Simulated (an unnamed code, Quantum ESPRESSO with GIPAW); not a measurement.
# From a shielding tensor to span, skew and asymmetry: 13C in CH3O3

A GIPAW calculation (PBEsol, plane-wave PAW, Quantum ESPRESSO with GIPAW in a patched development version; no macroscopic shape term) gives this shielding tensor, in ppm and Cartesian axes, for one C site of CH3O3 (atom 13; CO2C; site symmetry 1):

```
      8.86       21.51      -36.95
     18.57       44.50        5.13
    -53.75       13.72      -61.97
```

The cell is the P2_1/c form of a database entry, atoms relaxed, static and at 0 K.

To turn shieldings into shifts, lines fitted to measured solids are used. 13C: δ = (162.2 − σ), zero at TMS, fitted to 6 measured values, from C, KHCO3, Li2CO3, MgCO3, Na2CO3 and SiC, with a scatter of 0.77 ppm r.m.s., on σ without the shape term. Kinds of site that fitted badly were split off after the misses were seen, so the scatter is that of the points kept.

**Task.** Find the isotropic shielding, the principal values, span and skew, and the reduced anisotropy and asymmetry, and turn them into shifts.

1. The isotropic value is a third of the trace: (8.86 + 44.50 − 61.97) / 3 = -2.9 ppm.

2. Line positions depend to first order on the symmetric part alone, (σ + σᵀ)/2. The antisymmetric part, at most 8.4 ppm here, drops out. Less the isotropic value, the symmetric part is

```
     11.73       20.04      -45.35
     20.04       47.37        9.43
    -45.35        9.43      -59.10
```

3. For this traceless matrix D, let p = tr(D²)/6 = 1828 and q = det(D)/2 = -62350. With φ = arccos(q / p^(3/2)) / 3 = 47.64°, the eigenvalues are 2√p cos(φ + 120°·m): 57.6, 25.9 and -83.5. So σ11 = -86.4, σ22 = 23.0 and σ33 = 54.7 ppm.

4. Span Ω = σ33 − σ11 = 141.1 ppm. Skew κ = 3(σ_iso − σ22)/Ω = -0.55.

5. In the Haeberlen order, zz is the value farthest from σ_iso (-86.4), yy the nearest (23.0). The reduced anisotropy is σ_zz − σ_iso = -83.5 ppm and η = (σ_yy − σ_xx)/(σ_zz − σ_iso) = 0.38.

6. On the shift scale δ = (162.2 − σ): δ_iso = 165.1 ppm, δ11 = 248.6, δ22 = 139.2, δ33 = 107.5 ppm. From the shielding alone, a static powder pattern of a rigid site has its edges at δ11 and δ33 and its peak at δ22; dipolar coupling to nearby protons would widen it unless decoupled. The line's scatter, 0.77 ppm, is the least error to expect on δ_iso.

Measured cost of this study's runs, whether or not they are used above (PBEsol, H3CO3, 28 atoms, k-mesh 4×6×2, cutoff 55 Ry), all on 4 MPI ranks of Arm Neoverse V2, shared host:

| program | run | wall time |
| --- | --- | --- |
| Quantum ESPRESSO's pw.x | SCF | 3.5 min |
| Quantum ESPRESSO's gipaw.x | NMR shieldings | 21 min |

Each time is that of one step. Some steps read the files of earlier runs, which need not all be listed here.

[Banner, clock, file and message-heading lines were taken out of the pw.x and gipaw.x logs.]

[Logs are printed without paths, hosts, clocks, repeated set-up lines and the standing remarks that a program may print on its own settings, such as how far it seeks lower states.]

[Hosts, paths, dates, database ids (printed as entryN), source tags and the programs' standing remarks are cut or masked in the printed files.]

[This study's Quantum ESPRESSO runs used a patched development version (8.0dev).]
